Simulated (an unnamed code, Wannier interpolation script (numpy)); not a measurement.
# MnHg: Hall response under strain

How sensitive is the Hall response of MnHg to the lattice?

Calculated with the unnamed code; PBE, plane waves, spinors with spin–orbit coupling; Wannier interpolation.

### Step 1. Starting point

The structure is cubic, space group Pm-3m (No. 221). The conventional cell has a = 3.315 Å, b = 3.315 Å, c = 3.315 Å, α = 90.00°, β = 90.00°, γ = 90.00°. Mn has 8 Hg at 2.87 Å nearest. Nearest to Hg lie 8 Mn at 2.87 Å. Farther neighbours are not listed.

The cell is taken from the Crystallography Open Database. 

### Step 2. The state with spin–orbit coupling, the unnamed code

Without spin–orbit coupling the anomalous Hall conductivity of a collinear magnet vanishes, so the run uses two-component states. It also sets the energy scale for the windows of the Wannier step. With the coupling on, the direction of the moments lowers the symmetry and decides which components may be finite. A path through the zone is solved too, as a test for the model.

Starting order: parallel moments, majority spin along (0.00, 0.00, 1.00).

input.yaml reads:

```yaml
crystal:
  lattice:
    - [3.315, 0.0, 0.0]
    - [0.0, 3.315, 0.0]
    - [0.0, 0.0, 3.315]
  atoms:
    - { symbol: Mn, position: [0.5, 0.5, 0.5], spin: 3.5, spin_axis: [0.0, 0.0, 1.0] }
    - { symbol: Hg, position: [0.0, 0.0, 0.0] }
kpoints:
  mp_grid: { grid: [6, 6, 6] }
  band_path:
    path:
      - [0.0, 0.0, 0.0]
      - [0.0, 0.5, 0.0]
      - [0.5, 0.5, 0.0]
      - [0.0, 0.0, 0.0]
      - [0.5, 0.5, 0.5]
      - [0.0, 0.5, 0.0]
    npoints: 15
scf:
  occupations: { method: fermi_dirac, width: 0.05 }
  n_extra_bands: 19
  max_iter: 120
hamiltonian:
  xc: pbe
  pseudopotentials: { kind: nc_fr }
magnetization:
  noncollinear: true
  spin_orbit: true
basis:
  ecutwfc: 1040.0
output:
  write_bands: true
  eigenvalues: true
checkpoint:
  write: ck
```

Started as:

```sh
> dft run input.yaml --threads 2 --pin off --max-ram 5120MiB --backend cpu --events-out ev --progress --plain --runs-dir out
```

Numbers of over 12 decimals in the logs are rounded to 6 here.

The program printed:

```text
Warning: basis.ecutwfc = 1040 eV is below the records' recommended 1306.14654 eV, and the density's cutoff is lower with it unless basis.ecutrho_ratio is high enough to keep the records' density cutoff: compare with a run at a higher cutoff
scf.n_extra_bands = 19 over 35 filled bands (N_el = 35.0): the run solves 54 bands
Engine: dft, aarch64-unknown-linux-gnu
Pseudopotentials: kind: nc_fr
[...]
k-point 0: bands = [... 31 lower, 14.0153, 14.0647, 16.7002, 16.7026, 17.8000, 17.8384, 17.8714, 20.1953, ... 15 higher]
  k-point 1: bands = [... 31 lower, 13.8567, 13.9555, 16.4578, 16.6059, 17.3537, 17.5155, 17.7835, 18.4676, ... 15 higher]
  k-point 2: bands = [... 31 lower, 13.5103, 13.8409, 14.4245, 15.3953, 16.4102, 16.8799, 17.0165, 17.6816, ... 15 higher]
  k-point 39: bands = [... 31 lower, 14.4574, 14.6868, 14.9225, 16.6326, 16.7517, 18.3050, 18.3081, 19.7326, ... 15 higher]
[key lines of the parts left out:]
SCF converged after 11 iterations
Magnetization: |M| = 4.0338 μB,  M = (+0.0000, +0.0000, +4.0338) μB
Free energy (F): -7503.410941 eV
Fermi energy:    16.370802 eV
```

The job ended after 2.1 min (2 threads of Arm Neoverse N1, shared host; peak memory 0.75 GiB; 4.1 min of CPU time).

Numbers from this step:

```yaml
fermi_energy: 16.37 eV
magnetization: 4.034 μB
```

The run ends ferromagnetic, in the typed pattern.

The cutoff lies under the one recommended for these potentials, to save time; total energies need not be converged at it.

### Step 3. Wannier functions

The dense sums are done on a tight-binding model made from this coarse mesh. The frozen window covers the Fermi energy, where the model has to be best; the outer window reaches high to give the trial orbitals states to project on.

Trial orbitals: Mn 4s, Mn 4p, Mn 3d, Hg 6s, Hg 6p and Hg 5d (36 spinor functions). The windows are counted from the Fermi energy of the run before: outer to 35.9 eV above it, frozen to 3.0 eV.

input.yaml, the sections that differ from step 2:

```yaml
kpoints:
  mp_grid: { grid: [6, 6, 6] }
checkpoint:
  read: ck
  post_process_only: true
output:
  wannier:
    kmesh: [4, 4, 4]
    projections:
      - { species: Mn, l: s, shell: 4 }
      - { species: Mn, l: p, shell: 4 }
      - { species: Mn, l: d, shell: 3 }
      - { species: Hg, l: s, shell: 6 }
      - { species: Hg, l: p, shell: 6 }
      - { species: Hg, l: d, shell: 5 }
    seedname: w
    disentanglement:
      window: [6.48, 52.31]
      frozen_window: [6.48, 19.37]
      conv_tol: 1.0e-07
      mix: 1.0
    minimise: true
    conv_tol: 1.0e-05
    max_iter: 1500
    write_tb: true
    ahc: { kmesh: [16, 16, 16], sigma_tolerance_s_per_cm: 10.0 }
# crystal, scf, hamiltonian, magnetization, basis: as in step 2
```

The program printed:

```text
[...]
Mn: the file doesn't list 4p, so it is added from the neutral free atom
Hg: the file doesn't list 6p, so it is added from the neutral free atom
[...]
Crystal: 2 atoms, lattice volume = 36.429 Å³
Basis set: ecut = 1040 eV, 2777 PW (Γ)
Bands: 54, of which v1, the nominal top of the filled ones, is band 35 counted from 1 (34 counted from 0)
Symmetry: 8 space group operations + 8 with time reversal
[...]
k-point 2: bands = [... 31 lower, 13.5103, 13.8409, 14.4245, 15.3953, 16.4102, 16.8799, 17.0165, 17.6816, ... 15 higher]
  k-point 39: bands = [... 31 lower, 14.4574, 14.6868, 14.9225, 16.6326, 16.7517, 18.3050, 18.3081, 19.7326, ... 15 higher]
Wannier search: line search 1 of at most 1500: gauge-dependent spread (as the search counts it) 16.3396198 Å², largest recent change 5.7e0 Å² and fall left 4.3e-2 Å² against conv_tol 1.0e-5 Å², 0 stops escaped
[key lines of the parts left out:]
Magnetization: |M| = 4.0338 μB,  M = (-0.0000, -0.0000, +4.0338) μB
Free energy (F): -7503.410941 eV
Fermi energy:    16.370802 eV
```

Elapsed: 7 min, on 2 threads; peak memory 1.1 GiB; 14 min of CPU time.

Numbers from this step:

```yaml
gauge_invariant_spread: 25.72 Å²
total_spread: 31.85 Å²
line_searches_of_the_spread: 38
subspace_iterations: 38
mean_miss_of_frozen_states_between_mesh_points: 0.01239 eV
```

The run warns that some states missed the solver's threshold; the test on the path below shows whether that reached the model.

### Step 4. Interpolation on dense meshes

The Berry curvature peaks sharply where spin–orbit coupling splits states near the Fermi energy, so the sum is repeated on finer meshes, and a temperature smooths the occupation step.

A script picks the subspace from the projections, lowers the spread by a short descent, and takes spin and orbital operators from the orthonormalised projections. Pairs of states closer than 0.02 eV are damped in the spin and orbital sums (the key broadening serves the optics alone). Meshes are rounded to multiples of the Wannier mesh, and the results are averaged over the point group, which imposes its zeros and equalities. The tops of the windows are set anew from the energies on the Wannier mesh. Vectors are given as (σ_yz, σ_zx, σ_xy). The axis is that of the majority spin, which the programs print as a positive magnetization (up less down electrons); the magnetic moment of electrons points against their spin, so papers that count along it give the other sign.

berry.in reads:

```
seed = w
model = projections
fermi_energy = 16.37080
temperature = 300
threads = 2
electrons = 19
moments = 0.000 0.000 3.658  -0.000 0.000 0.021
meshes = 16 16 16  36 36 36  56 56 56
reduce_mesh = true
outer_window = 6.48 52.15
frozen_window = 6.48 19.37
subspace_iterations = 15
spread_steps = 150
start = atomic
broadening = 0.2
plane = -0.0 -0.5 -0.5  0 1 0  0 0 1
plane_points = 61
node_window = 0.2
node_mesh = 14
tight_binding_limit = true
bands_file = bands.tsv
path = 0 0 0  0 0.5 0  0.5 0.5 0  0 0 0  0.5 0.5 0.5  0 0.5 0
check_window = 1.5
```

Started as:

```sh
> python berry.py berry.in
```

The program printed:

```text
Wannier interpolation of Berry-phase quantities

 bands 92, functions 36, k-points 64 (4 4 4), neighbours 6
 states in the outer window: 65 to 75; frozen: 22 to 26
 subspace: Omega_I = 25.6469 A^2 after 15 iterations; least singular value of the projections 1.20e-01; spread descent 150 steps; share on the trial orbitals 0.9876
 total spread 31.7388 A^2
   n      centre (A)                     spread (A^2)
   1    1.6672    0.9866    1.6588     1.0005
   2    1.6571    2.3802    1.6577     1.0442
   3    1.6601    1.6562    0.9868     1.0074
   4    1.6579    1.6576    0.9336     1.0440
   5    0.9853    1.6475    1.6553     1.0013
   6    0.9341    1.6572    1.6572     1.0440
[...]
sums are averaged over 16 operations of the point group (8 with time reversal)
 Fermi level of the model for 19 electrons at 300 K: 16.3023 eV (-69 meV from the typed one)

 bands on the path within 1.5 eV of the Fermi level: miss against the run's own, r.m.s. 20.9 meV, largest 139 meV (678 levels)
 model ready after 31 s

 anomalous Hall conductivity at the Fermi level (S/cm)
   mesh            T = 0: yz          zx          xy    |  T: yz          zx          xy       seconds   points summed
   16   16   16          0.0         0.0       -47.9  |         0.0         0.0       -46.8      10.3      4096
   36   36   36          0.0         0.0       157.4  |         0.0         0.0        58.9      12.6      4800
   56   56   56          0.0         0.0         1.4  |         0.0         0.0        14.1      49.7     18432
 mesh 16 16 16: spin Hall z:xy x:yz y:zx      63.5      31.9     -96.6; orbital     798.4     830.3     832.2; Nernst   0.000   0.000  -0.123
 mesh 36 36 36: spin Hall z:xy x:yz y:zx     124.5     -23.8     -79.1; orbital     822.8     868.8     903.1; Nernst   0.000   0.000   0.134
 mesh 56 56 56: spin Hall z:xy x:yz y:zx     102.9      -6.7     -76.3; orbital     830.2     882.4     910.3; Nernst   0.000   0.000  -0.215
 without the off-diagonal position elements, mesh 36 36 36, at T:         0.0         0.0        69.6
 largest part removed by the averaging on the shifted mesh 16 16 16 (noise of model and mesh): ahc 5, shc 77, ohc 67

 at the Fermi level, T = 300 K: states below 19.002, density of states 1.210 /eV a cell
 anomalous Nernst conductivity yz zx xy (A/(m K)):     0.000     0.000    -0.215
 plasma energies xx yy zz (eV):    6.043    6.043    5.863
 spin moment of the model (muB):    0.000    0.000    4.031
 orbital moment about the atoms (muB):   0.0000   0.0000   0.0251
 spin Hall conductivity ((hbar/e) S/cm); rows current, columns field
   x         0.0        0.0        0.0
             0.0        0.0       -6.7
             0.0       76.3        0.0
   y         0.0        0.0        6.7
             0.0        0.0        0.0
           -76.3        0.0        0.0
   z         0.0      102.9        0.0
          -102.9        0.0        0.0
             0.0        0.0        0.0
 orbital (atom-centred) Hall conductivity ((hbar/e) S/cm); rows current, columns field
   x         0.0        0.0        0.0
             0.0        0.0      882.4
             0.0     -910.3        0.0
   y         0.0        0.0     -882.4
             0.0        0.0        0.0
           910.3        0.0        0.0
   z         0.0      830.2        0.0
          -830.2        0.0        0.0
             0.0        0.0        0.0
[...]
curvature map on 61 x 61 points: largest |Omega| x y z (A^2)        2.7       30.9       17.9

 touching points of neighbouring bands within 0.2 eV: 16 found (6 s; the search isn't exhaustive)
    k (fractional)              lower band  E-EF (eV)  Chern number
  -0.2666   0.0665   0.0000       19       0.197 line or unresolved
  -0.0330  -0.2638   0.0000       19       0.194 line or unresolved
  -0.2637  -0.0210   0.0000       19       0.192 line or unresolved
  -0.2644   0.0430   0.0000       19       0.195 line or unresolved
  -0.0127  -0.2632   0.0000       19       0.192 line or unresolved
   0.0000   0.0000  -0.2611       19       0.193       -1
   0.2909   0.1668   0.0000       19       0.163 line or unresolved
   0.1928   0.3005   0.0000       19       0.113 line or unresolved
  -0.2846  -0.1483   0.0000       19       0.184 line or unresolved
   0.2640   0.0274   0.0000       19       0.193 line or unresolved
  -0.0488  -0.2649   0.0000       19       0.195 line or unresolved
   0.3154   0.2220   0.0000       19       0.017 line or unresolved
   0.1873   0.2980   0.0000       19       0.127 line or unresolved
   0.0000   0.0000   0.2611       19       0.193       +1
  -0.3324   0.2519   0.0000       19      -0.121 line or unresolved
   0.1887  -0.2995   0.0000       19       0.121 line or unresolved

 done after 125 s
```

The job ended after 2.1 min (2 threads; peak memory 0.32 GiB; 3.5 min of CPU time).

Counting electrons on the dense mesh moves the Fermi energy by -69 meV from the typed one; the mesh and smearing of the self-consistent run and the miss of the model all enter. All sums of the script use the moved value.

The model follows the run's bands within 1.5 eV of the Fermi energy to 21 meV r.m.s. and 139 meV at worst, inside the 50 and 400 meV that were set as limits.

On the meshes from coarse to fine the Hall conductivity along the spin axis at 300 K reads -47, 59 and 14 S/cm. The value is small, and the last step changes it by about 45.

On the meshes from coarse to fine the spin Hall component z:xy at 300 K reads 64, 124 and 103 (hbar/e) S/cm. The last step changes it by about 21 %, so the sum is not converged.

T = 300 K, mesh [56, 56, 56]. Anomalous Hall conductivity, xy against shift of the Fermi energy, zero at the neutral filling:

```tsv
shift of the Fermi energy (eV)	anomalous Hall conductivity, xy (S/cm)
-1.50	-150
-1.40	-153
-1.30	-199
-1.20	-219
-1.10	-246
-1.00	-288
-0.90	-381
-0.80	-361
-0.65	-284
-0.55	-228
-0.45	-223
-0.35	-179
-0.25	-98.7
-0.15	-38.6
-0.05	-0.1
0.00	14.1
0.05	21.8
0.15	16.2
0.25	-105
0.35	-128
0.45	-195
0.55	-326
0.65	-430
0.80	256
0.90	438
1.00	-170
1.10	206
1.20	61.6
1.30	-539
1.40	284
1.50	329
```

T = 300 K, mesh [56, 56, 56]. Spin Hall conductivity, z:xy against shift of the Fermi energy, zero at the neutral filling:

shift of the Fermi energy (eV), spin Hall conductivity, z:xy ((hbar/e) S/cm) and a bar from the least value:
```
    -1.50        254 ##############################
    -1.40        210 ############################
    -1.30        153 ########################
    -1.20        132 #######################
    -1.10        146 ########################
    -1.00        140 ########################
    -0.90        147 ########################
    -0.80        183 ##########################
    -0.65        188 ##########################
    -0.55        172 #########################
    -0.45        168 #########################
    -0.35        156 #########################
    -0.25        142 ########################
    -0.15        130 #######################
    -0.05        115 ######################
     0.00        103 ######################
     0.05         86 #####################
     0.15         38 ##################
     0.25        -32 ##############
     0.35        -57 #############
     0.45       -120 #########
     0.55       -230 ###
     0.65       -287 
     0.80       -242 ##
     0.90       -207 ####
     1.00       -172 ######
     1.10       -120 #########
     1.20        -41 ##############
     1.30        -52 #############
     1.40       -101 ##########
     1.50        -63 ############
```

### Step 5. Self-consistent run, the unnamed code

The cell is changed (axial strain +0.020, counted from the unstrained cell), and the chain is run anew.

Starting order: parallel moments, majority spin along (0.00, 0.00, 1.00).

The cell differs from the one that the last finished run ended in (a 3.315 → 3.282 Å, b 3.315 → 3.282 Å, c 3.315 → 3.381 Å).

input.yaml, the sections that differ from step 3:

```yaml
crystal:
  lattice:
    - [3.2823391, 0.0, 0.0]
    - [0.0, 3.2823391, 0.0]
    - [0.0, 0.0, 3.3813]
  atoms:
    - { symbol: Mn, position: [0.5, 0.5, 0.5], spin: 3.5, spin_axis: [0.0, 0.0, 1.0] }
    - { symbol: Hg, position: [0.0, 0.0, 0.0] }
kpoints:
  mp_grid: { grid: [6, 6, 6] }
  band_path:
    path:
      - [0.0, 0.0, 0.0]
      - [0.0, 0.5, 0.0]
      - [0.5, 0.5, 0.0]
      - [0.0, 0.0, 0.0]
      - [0.0, 0.0, 0.5]
      - [0.0, 0.5, 0.5]
    npoints: 15
output:
  write_bands: true
  eigenvalues: true
checkpoint:
  write: ck
# scf, hamiltonian, magnetization, basis: as in step 3
```

Started as:

```sh
> dft run input.yaml --threads 2 --pin off --max-ram 5120MiB --backend cpu --events-out ev --progress --plain --runs-dir out
```

The program printed:

```text
[...]
Crystal: 2 atoms, lattice volume = 36.429 Å³
Basis set: ecut = 1040 eV, 2793 PW (Γ)
Bands: 54, of which v1, the nominal top of the filled ones, is band 35 counted from 1 (34 counted from 0)
Symmetry: 8 space group operations + 8 with time reversal
[...]
k-points: 40 of 216 (time reversal used)
[...]
k-point 0: bands = [... 31 lower, 14.0302, 14.0717, 16.6543, 16.7375, 17.7908, 17.8634, 17.8639, 20.0765, ... 15 higher]
  k-point 1: bands = [... 31 lower, 13.8788, 13.9786, 16.3876, 16.5601, 17.3649, 17.5397, 17.8166, 18.0746, ... 15 higher]
  k-point 2: bands = [... 31 lower, 13.5515, 13.8742, 14.2035, 15.1520, 16.3682, 16.9326, 17.0708, 17.7225, ... 15 higher]
  k-point 39: bands = [... 31 lower, 14.4594, 14.6763, 14.9349, 16.6410, 16.7631, 18.2805, 18.3398, 19.6697, ... 15 higher]
[key lines of the parts left out:]
SCF converged after 11 iterations
Magnetization: |M| = 4.0178 μB,  M = (-0.0000, -0.0000, +4.0178) μB
Free energy (F): -7503.412702 eV
Fermi energy:    16.362825 eV
```

Wall time 2.1 min (2 threads); peak memory 0.75 GiB; 4.2 min of CPU time.

Read from the output:

```
Fermi energy  : 16.36 eV
magnetization : 4.018 μB
```

The run ends ferromagnetic, in the typed pattern.

### Step 6. The Wannier set

The Wannier step is made anew for this run.

Trial orbitals: Mn 4s, Mn 4p, Mn 3d, Hg 6s, Hg 6p and Hg 5d (36 spinor functions). The windows are counted from the Fermi energy of the run before: outer to 35.9 eV above it, frozen to 3.0 eV.

input.yaml, the sections that differ from step 5:

```yaml
kpoints:
  mp_grid: { grid: [6, 6, 6] }
checkpoint:
  read: ck
  post_process_only: true
output:
  wannier:
    kmesh: [4, 4, 4]
    projections:
      - { species: Mn, l: s, shell: 4 }
      - { species: Mn, l: p, shell: 4 }
      - { species: Mn, l: d, shell: 3 }
      - { species: Hg, l: s, shell: 6 }
      - { species: Hg, l: p, shell: 6 }
      - { species: Hg, l: d, shell: 5 }
    seedname: w
    disentanglement: { window: [6.48, 52.3], frozen_window: [6.48, 19.36] }
# crystal, scf, hamiltonian, magnetization, basis: as in step 5
```

The program printed:

```text
[...]
Mn: the file doesn't list 4p, so it is added from the neutral free atom
Hg: the file doesn't list 6p, so it is added from the neutral free atom
[...]
Crystal: 2 atoms, lattice volume = 36.429 Å³
Basis set: ecut = 1040 eV, 2793 PW (Γ)
Bands: 54, of which v1, the nominal top of the filled ones, is band 35 counted from 1 (34 counted from 0)
Symmetry: 8 space group operations + 8 with time reversal
[...]
--- Band table (eV; the first three rows and the last of 40) ---
  k-point 0: bands = [... 31 lower, 14.0302, 14.0717, 16.6543, 16.7375, 17.7908, 17.8634, 17.8639, 20.0765, ... 15 higher]
  k-point 1: bands = [... 31 lower, 13.8788, 13.9786, 16.3876, 16.5601, 17.3649, 17.5397, 17.8166, 18.0746, ... 15 higher]
  k-point 2: bands = [... 31 lower, 13.5515, 13.8742, 14.2035, 15.1520, 16.3682, 16.9326, 17.0708, 17.7225, ... 15 higher]
  k-point 39: bands = [... 31 lower, 14.4594, 14.6763, 14.9349, 16.6410, 16.7631, 18.2805, 18.3398, 19.6697, ... 15 higher]
[key lines of the parts left out:]
Magnetization: |M| = 4.0178 μB,  M = (-0.0000, -0.0000, +4.0178) μB
Free energy (F): -7503.412702 eV
Fermi energy:    16.362825 eV
```

Run time: 4.7 min. Hardware: 2 threads; peak memory 1.1 GiB; 9.4 min of CPU time.

The run warns that some states missed the solver's threshold; the test on the path below shows whether that reached the model.

The run wrote the overlaps, projections and energies for the next step.

[end of part 1 of 2]

[Logs and program files are shortened in this print: banners, set-up blocks, solver, clock and traceback lines can be left out without a mark of their own.]

[Logs are printed without paths, hosts, clocks, repeated set-up lines and the standing remarks that a program may print on its own settings, such as how far it seeks lower states.]

[Hosts, paths, dates, database ids (printed as entryN), source tags and the programs' standing remarks are cut or masked in the printed files.]

[Where a cell is said to come from a database of computed structures, the database is the Materials Project.]

[Lattice constants of own cells that a recipe calls measured were typed without a cited source.]
